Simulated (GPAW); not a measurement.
## Cu3N: optical spectrum from first principles

Aim: the dielectric function of Cu3N, and the optical constants that follow from it. The cell comes from an older database entry, whose edges can differ from later determinations, mostly by under a per cent.

Method: DFT, PBE, plane-wave PAW (GPAW data sets), scalar-relativistic, RPA, optical limit, in GPAW 26.7.0.

The database entry behind the starting cell differs from later determinations by our own check (0.1 to 0.3 % short, probably kX units), so it need not match the best structure at ambient conditions.

**1. The structure**

Symmetry: Pm-3m, No. 221, cubic system. Conventional cell: a = 3.807 Å, b = 3.807 Å, c = 3.807 Å, α = 90.00°, β = 90.00°, γ = 90.00°. Nearest to Cu lie 2 N at 1.90 Å. N has 6 Cu at 1.90 Å nearest. Farther neighbours and most contacts between anions are not listed.

As a file:

```
Cu N
1.0
     3.80700    0.00000    0.00000
     0.00000    3.80700    0.00000
     0.00000    0.00000    3.80700
Cu N
3 1
Direct
  0.00000 0.00000 0.50000
  0.00000 0.50000 0.00000
  0.50000 0.00000 0.00000
  0.00000 0.00000 0.00000
```

**2. Ground state**

The self-consistent density comes first; it also tells whether there is a gap, which decides the occupations and the need for a Drude term.

This step: DFT, PBE, plane-wave PAW (GPAW data sets), scalar-relativistic, ground state (GPAW 26.7.0).

File gs.py:

```python
from ase import Atoms
from ase.dft.bandgap import bandgap
from gpaw import GPAW, PW, FermiDirac

atoms = Atoms(['Cu', 'Cu', 'Cu', 'N'],
              cell=[[3.807000000000, 0.000000000000, 0.000000000000],
                    [0.000000000000, 3.807000000000, 0.000000000000],
                    [0.000000000000, 0.000000000000, 3.807000000000]],
              scaled_positions=[[0.000000000000, 0.000000000000, 0.500000000000],
                                [0.000000000000, 0.500000000000, 0.000000000000],
                                [0.500000000000, 0.000000000000, 0.000000000000],
                                [0.000000000000, 0.000000000000, 0.000000000000]],
              pbc=[True, True, True])
atoms.calc = GPAW(mode=PW(500), xc='PBE', kpts={'size': (6, 6, 6), 'gamma': True},
                  occupations=FermiDirac(0.05), maxiter=150, txt='gs.txt')
print('energy (eV)', atoms.get_potential_energy())
print('Fermi level (eV)', atoms.calc.get_fermi_level())
print('valence electrons', atoms.calc.get_number_of_electrons())
print('gap (eV)', bandgap(atoms.calc, output=None)[0])
print('direct gap (eV)', bandgap(atoms.calc, direct=True, output=None)[0])
atoms.calc.write('gs.gpw')
```

Started as:

```bash
OMP_NUM_THREADS=1 python gs.py
```

Numbers of over 12 decimals in the logs are rounded to 6 here.

The log of the run:

```text
__  _  _
 | _ |_)|_||  |
 |__||  | ||/\| - 26.7.0

Versions:
  Python: 3.12.14
  ASE:    3.29.0
  Numpy:  2.5.5
  Scipy:  1.18.1
  Libxc:  7.0.0

Input parameters:
  mode=PW(ecut=500.0),
  kpts=MonkhorstPack(size=(6, 6, 6), gamma=True),
  maxiter=150,
  occupations=Occupations(name='fermi-dirac', width=0.05, fixmagmom=False),
  xc=XC(name='PBE')

Diagonalizing LCAO Hamiltonian
Converting LCAO to pw mode
   .--------.
  /|        |
 * |        |
 | |        |
 | |        |
 Cu.--------.
 |Cu       /
 N---Cu---*

Atoms  # Å, Bohr magnetons
|   | symbol |        x |        y |        z |    initial magnetic moments |
| 0 |     Cu | 0.000000 | 0.000000 | 1.903500 | ( 0.0000,  0.0000,  0.0000) |
| 1 |     Cu | 0.000000 | 1.903500 | 0.000000 | ( 0.0000,  0.0000,  0.0000) |
| 2 |     Cu | 1.903500 | 0.000000 | 0.000000 | ( 0.0000,  0.0000,  0.0000) |
| 3 |      N | 0.000000 | 0.000000 | 0.000000 | ( 0.0000,  0.0000,  0.0000) |

Unit cell  # Å
| periodic |        x |        y |        z |  lengths |    angles |
|      yes | 3.807000 | 0.000000 | 0.000000 | 3.807000 | 90.000000 |
|      yes | 0.000000 | 3.807000 | 0.000000 | 3.807000 | 90.000000 |
|      yes | 0.000000 | 0.000000 | 3.807000 | 3.807000 | 90.000000 |

Number of symmetries: 48
Symmetry operations  # r_c * U_cc + t_c -> r_c
|    | kind |            matrix            |
|  0 |  E   |  1, 0, 0,  0, 1, 0,  0, 0, 1 |
|  1 |  σ   |  1, 0, 0,  0, 1, 0,  0, 0,-1 |
|  2 |  σ   |  1, 0, 0,  0, 0, 1,  0, 1, 0 |
|  3 |  C4  |  1, 0, 0,  0, 0, 1,  0,-1, 0 |
|  4 |  C4  |  1, 0, 0,  0, 0,-1,  0, 1, 0 |
|  5 |  σ   |  1, 0, 0,  0, 0,-1,  0,-1, 0 |
|  6 |  σ   |  1, 0, 0,  0,-1, 0,  0, 0, 1 |
|  7 |  C2  |  1, 0, 0,  0,-1, 0,  0, 0,-1 |
|  8 |  σ   |  0, 1, 0,  1, 0, 0,  0, 0, 1 |
|  9 |  C2  |  0, 1, 0,  1, 0, 0,  0, 0,-1 |
| 10 |  C3  |  0, 1, 0,  0, 0, 1,  1, 0, 0 |
| 11 |  S6  |  0, 1, 0,  0, 0, 1, -1, 0, 0 |
| 12 |  S6  |  0, 1, 0,  0, 0,-1,  1, 0, 0 |
| 13 |  C3  |  0, 1, 0,  0, 0,-1, -1, 0, 0 |
| 14 |  C4  |  0, 1, 0, -1, 0, 0,  0, 0, 1 |
| 15 |  S4  |  0, 1, 0, -1, 0, 0,  0, 0,-1 |
| 16 |  C3  |  0, 0, 1,  1, 0, 0,  0, 1, 0 |
| 17 |  S6  |  0, 0, 1,  1, 0, 0,  0,-1, 0 |
| 18 |  σ   |  0, 0, 1,  0, 1, 0,  1, 0, 0 |
| 19 |  C4  |  0, 0, 1,  0, 1, 0, -1, 0, 0 |
| 20 |  C2  |  0, 0, 1,  0,-1, 0,  1, 0, 0 |
| 21 |  S4  |  0, 0, 1,  0,-1, 0, -1, 0, 0 |
| 22 |  S6  |  0, 0, 1, -1, 0, 0,  0, 1, 0 |
| 23 |  C3  |  0, 0, 1, -1, 0, 0,  0,-1, 0 |
| 24 |  S6  |  0, 0,-1,  1, 0, 0,  0, 1, 0 |
| 25 |  C3  |  0, 0,-1,  1, 0, 0,  0,-1, 0 |
| 26 |  C4  |  0, 0,-1,  0, 1, 0,  1, 0, 0 |
| 27 |  σ   |  0, 0,-1,  0, 1, 0, -1, 0, 0 |
| 28 |  S4  |  0, 0,-1,  0,-1, 0,  1, 0, 0 |
| 29 |  C2  |  0, 0,-1,  0,-1, 0, -1, 0, 0 |
| 30 |  C3  |  0, 0,-1, -1, 0, 0,  0, 1, 0 |
| 31 |  S6  |  0, 0,-1, -1, 0, 0,  0,-1, 0 |
| 32 |  C4  |  0,-1, 0,  1, 0, 0,  0, 0, 1 |
| 33 |  S4  |  0,-1, 0,  1, 0, 0,  0, 0,-1 |
| 34 |  S6  |  0,-1, 0,  0, 0, 1,  1, 0, 0 |
| 35 |  C3  |  0,-1, 0,  0, 0, 1, -1, 0, 0 |
| 36 |  C3  |  0,-1, 0,  0, 0,-1,  1, 0, 0 |
| 37 |  S6  |  0,-1, 0,  0, 0,-1, -1, 0, 0 |
| 38 |  σ   |  0,-1, 0, -1, 0, 0,  0, 0, 1 |
| 39 |  C2  |  0,-1, 0, -1, 0, 0,  0, 0,-1 |
| 40 |  σ   | -1, 0, 0,  0, 1, 0,  0, 0, 1 |
| 41 |  C2  | -1, 0, 0,  0, 1, 0,  0, 0,-1 |
| 42 |  C2  | -1, 0, 0,  0, 0, 1,  0, 1, 0 |
| 43 |  S4  | -1, 0, 0,  0, 0, 1,  0,-1, 0 |
| 44 |  S4  | -1, 0, 0,  0, 0,-1,  0, 1, 0 |
| 45 |  C2  | -1, 0, 0,  0, 0,-1,  0,-1, 0 |
| 46 |  C2  | -1, 0, 0,  0,-1, 0,  0, 0, 1 |
| 47 |  i   | -1, 0, 0,  0,-1, 0,  0, 0,-1 |

BZ-sampling:
  Number of BZ points: 216
  Number of IBZ points: 20

  Monkhorst-Pack size: [6, 6, 6]
  Monkhorst-Pack shift: [0.083333, 0.083333, 0.083333]

K-points  # in reciprocal-cell coordinates
|     |                                coordinates |     weight |
|   0 | (  0.00000000,   0.00000000,   0.00000000) | 0.00462963 |
|   1 | (  0.16666667,   0.00000000,   0.00000000) | 0.02777778 |
|   2 | (  0.16666667,   0.16666667,   0.00000000) | 0.05555556 |
|   3 | (  0.16666667,   0.16666667,   0.16666667) | 0.03703704 |
|   4 | (  0.33333333,   0.00000000,   0.00000000) | 0.02777778 |
|   5 | (  0.33333333,   0.16666667,   0.00000000) | 0.11111111 |
|   6 | (  0.33333333,   0.16666667,   0.16666667) | 0.11111111 |
|   7 | (  0.33333333,   0.33333333,   0.00000000) | 0.05555556 |
|   8 | (  0.33333333,   0.33333333,   0.16666667) | 0.11111111 |
|   9 | (  0.33333333,   0.33333333,   0.33333333) | 0.03703704 |
| ... |                                            |            |
|  19 | (  0.50000000,   0.50000000,   0.50000000) | 0.00462963 |

Plane wave coefficients: 1418
Cutoff: 500.0 eV

Spin-components: 1 (collinear spins)
Bands:           27
Projectors:      23
Spin-degeneracy: 2
Datatype:        complex128

Parallelization:
  kpt:    1
  domain: 1
  band:   1

Density:
  Valence electrons: 38.0
  Components: 1
  Grid points: [20 20 20]
  Charge: 0.0  # |e|

Potential:
  Grid points: [20 20 20]

species:
  Cu:
    name:    Copper
    id:
    Z:       29.0
    valence: 11
    core:    18
    charge:  0.0  # [|e|]
    compensation charges:
      type: gauss
      rc: 0.33  # [Å]
      lmax: 2
    cutoffs:
      filter: 2.06  # [Å]
      core: 2.43  # [Å]
    projectors
    | kind |    occ | energy [eV] | rcut [Å] |
    |   4s |  1.000 |      -4.609 |    1.164 |
    |   4p |  0.000 |      -0.698 |    1.164 |
    |   3d | 10.000 |      -5.039 |    1.058 |
    |    s |        |      22.603 |    1.164 |
    |    p |        |      26.513 |    1.164 |
    |    d |        |      22.172 |    1.058 |

    Using partial waves for Cu as LCAO basis

  N:
    name:    Nitrogen
    id:
    Z:       7.0
    valence: 5
    core:    2
    charge:  0.0  # [|e|]
    compensation charges:
      type: gauss
      rc: 0.18  # [Å]
      lmax: 2
    cutoffs:
      filter: 1.11  # [Å]
      core: 0.96  # [Å]
    projectors
    | kind |    occ | energy [eV] | rcut [Å] |
    |   2s |  2.000 |     -18.583 |    0.603 |
    |   2p |  3.000 |      -7.089 |    0.529 |
    |    s |        |       8.629 |    0.603 |
    |    p |        |      20.123 |    0.529 |
    |    d |        |       0.000 |    0.577 |

    Using partial waves for N as LCAO basis

Reference energy: -136546.077028  # eV

eigensolver:
  PPCG
  Converge bands: occupied
  niter=2

density mixing:
  MSR1-Mixer
  Pratt-step length: 0.05
  Maximum mixing coefficient: 0.75
  Old densities: 10
  SVD Regularization: 0.005
  Good broyden scale: 1.0
  Trust region scale: 1.0
  Backstep threshold: 4.0
  History deletion threshold: 6.0
  Fourier metric: weight=20.0, sigma=0.015

occupation numbers:
  Fermi-Dirac:
    width: 0.0500  # eV

poisson solver:
  ecut: 4000.0  # eV

xc functional:
  name: PBE with 2 nearest neighbor stencil

convergence criteria:
- Maximum [total energy] change in last 3 cyles: 0.0005 eV / valence electron
- Maximum integral of absolute [dens]ity change: 0.0001 electrons / valence electron
- Maximum integral of absolute [eigenst]ate change: 4e-08 eV^2 / valence electron
maximum number of iterations: 150

SCF iterations
|iter     |      energy | eigst |  dens |
|iter:   1||  -21.893139 | +0.18 |       |
|iter:   2||  -20.079183 | -1.63 | -0.91 |
|iter:   3||  -17.616266 | -0.98 | -1.04 |
|iter:   4||  -17.550812 | -2.54 | -1.70 |
|iter:   5||  -17.517512 | -3.12 | -1.87 |
|iter:   6||  -17.514572 | -4.26 | -2.46 |
|iter:   7||  -17.514581c| -5.67 | -3.24 |
|iter:   8||  -17.514607c| -5.75 | -3.45 |
|iter:   9||  -17.514606c| -7.63c| -4.32c|

Converged in 9 steps
SCF loop duration: 8.775 s (0.975 s/step)
Energy contributions relative to reference atoms: (reference = -136546.077028)

Energy contributions:
  Kinetic:         -19.183209
  Coulomb:          12.734860
  Zero:              0.143277
  External:          0.000000
  Xc:              -11.208595
  Entropy:          -0.001879
  Spinorbit:         0.000000
  ----------------------------
  Free energy:     -17.515545
  Extrapolated:    -17.514606

dipole moment: (-25.956322, -25.956322, -25.956322)  # |e|*Ang

Fermi level: 5.644
Eigenvalues  # (at kpt = [0.000, 0.000, 0.000])
| band index |      eig [eV] | occ [0-2] |
|          0 |       -11.416 |     2.000 |
|        ... |               |           |
|         11 |         2.996 |     2.000 |
|         12 |         3.185 |     2.000 |
|         13 |         3.185 |     2.000 |
|         14 |         3.185 |     2.000 |
|         15 |         3.715 |     2.000 |
|         16 |         3.715 |     2.000 |
|         17 |         3.715 |     2.000 |
|         18 |         3.760 |     2.000 |
|         19 |         6.537 |     0.000 |
|         20 |        10.857 |     0.000 |
|         21 |        10.857 |     0.000 |
|         22 |        12.182 |     0.000 |
|         23 |        12.182 |     0.000 |
|         24 |        12.182 |     0.000 |
|         25 |        17.826 |     0.000 |
|         26 |        17.826 |     0.000 |

Gap: 0.166 eV
Transition (v -> c):
  (s=0, k=19, n=18, [0.50, 0.50, 0.50]) -> (s=0, k=16, n=19, [0.50, 0.50, 0.00])
Direct/indirect transitions are different
Direct gap: 0.715 eV
Transition at: (s=0, k=18, n=18, [0.50, 0.50, 0.33])

--- standard output ---
energy (eV) -17.514606
Fermi level (eV) 5.644497
valence electrons 38.0
gap (eV) 0.166211
direct gap (eV) 0.714874
```

Elapsed: 10 s, on 1 thread of Arm Neoverse V2, shared host; peak memory 0.15 GiB.

This step gave:

| Item | Value |
| --- | --- |
| energy | -17.51 eV |
| Fermi energy | 5.644 eV |
| gap on the k-mesh | 0.1662 eV |
| direct gap on the mesh | 0.7149 eV |
| electrons | 38 |

There is a gap, 0.17 eV on this mesh (points off the mesh can give less), so no carriers' term is needed.

**3. Bands for the response**

At the fixed density, many empty bands are solved on the mesh of the response, since the spectrum sums over them.

This step: DFT, PBE, plane-wave PAW (GPAW data sets), scalar-relativistic, bands at fixed density (GPAW 26.7.0).

File nscf.py:

```python
from ase.dft.bandgap import bandgap
from gpaw import GPAW, FermiDirac

calc = GPAW('gs.gpw').fixed_density(kpts={'size': (8, 8, 8), 'gamma': True}, nbands=52, convergence={'bands': 46},
                                    occupations=FermiDirac(0.001), txt='nscf.txt')
print('gap (eV)', bandgap(calc, output=None)[0])
print('direct gap (eV)', bandgap(calc, direct=True, output=None)[0])
print('top band over the Fermi level (eV)', min(calc.get_eigenvalues(kpt=k)[45] for k in range(len(calc.get_ibz_k_points()))) - calc.get_fermi_level())
calc.write('full.gpw', mode='all')
```

Started as:

```bash
OMP_NUM_THREADS=1 python nscf.py
```

The log of the run:

```text
Diagonalizing LCAO Hamiltonian
Converting LCAO to pw mode
convergence criteria:
- Maximum integral of absolute [eigenst]ate change: 4e-08 eV^2 / valence electron
maximum number of iterations: 150

SCF iterations
|iter     |      energy | eigst |  dens |
|iter:   1||             | +3.07 |       |
|iter:   2||             | +1.74 |       |
|iter:   3||             | +0.63 |       |
|iter:   4||             | -0.61 |       |
|iter:   5||             | -1.53 |       |
|iter:   6||             | -2.54 |       |
|iter:   7||             | -3.39 |       |
|iter:   8||             | -4.34 |       |
|iter:   9||             | -5.15 |       |
|iter:  10||             | -6.11 |       |
|iter:  11||             | -6.89 |       |
|iter:  12||             | -7.57c|       |
SCF steps: 12
  __  _  _
 | _ |_)|_||  |
 |__||  | ||/\| - 26.7.0

Versions:
  Python: 3.12.14
  ASE:    3.29.0
  Numpy:  2.5.5
  Scipy:  1.18.1
  Libxc:  7.0.0

Input parameters:
  mode=PW(ecut=500.0),
  convergence={'bands': 46},
  gpts=array([20, 20, 20]),
  kpts=MonkhorstPack(size=(8, 8, 8), gamma=True),
  maxiter=150,
  nbands=52,
  occupations=Occupations(name='fermi-dirac', width=0.001, fixmagmom=False),
  parallel={},
  xc=XC(name='PBE')

--- standard output ---
gap (eV) 0.166211
direct gap (eV) 0.706790
top band over the Fermi level (eV) 26.920366
```

Run time: 37 s. Hardware: 1 thread; peak memory 0.2 GiB.

Numbers from this step:

* direct gap on the mesh: 0.7068 eV

(Part 1 of 2 ends here.)

[Machine, clock and banner lines and Python warnings are left out of the logs.]

[Logs are printed without paths, hosts, clocks, repeated set-up lines and the standing remarks that a program may print on its own settings, such as how far it seeks lower states.]

[Hosts, paths, dates, database ids (printed as entryN), source tags and the programs' standing remarks are cut or masked in the printed files.]
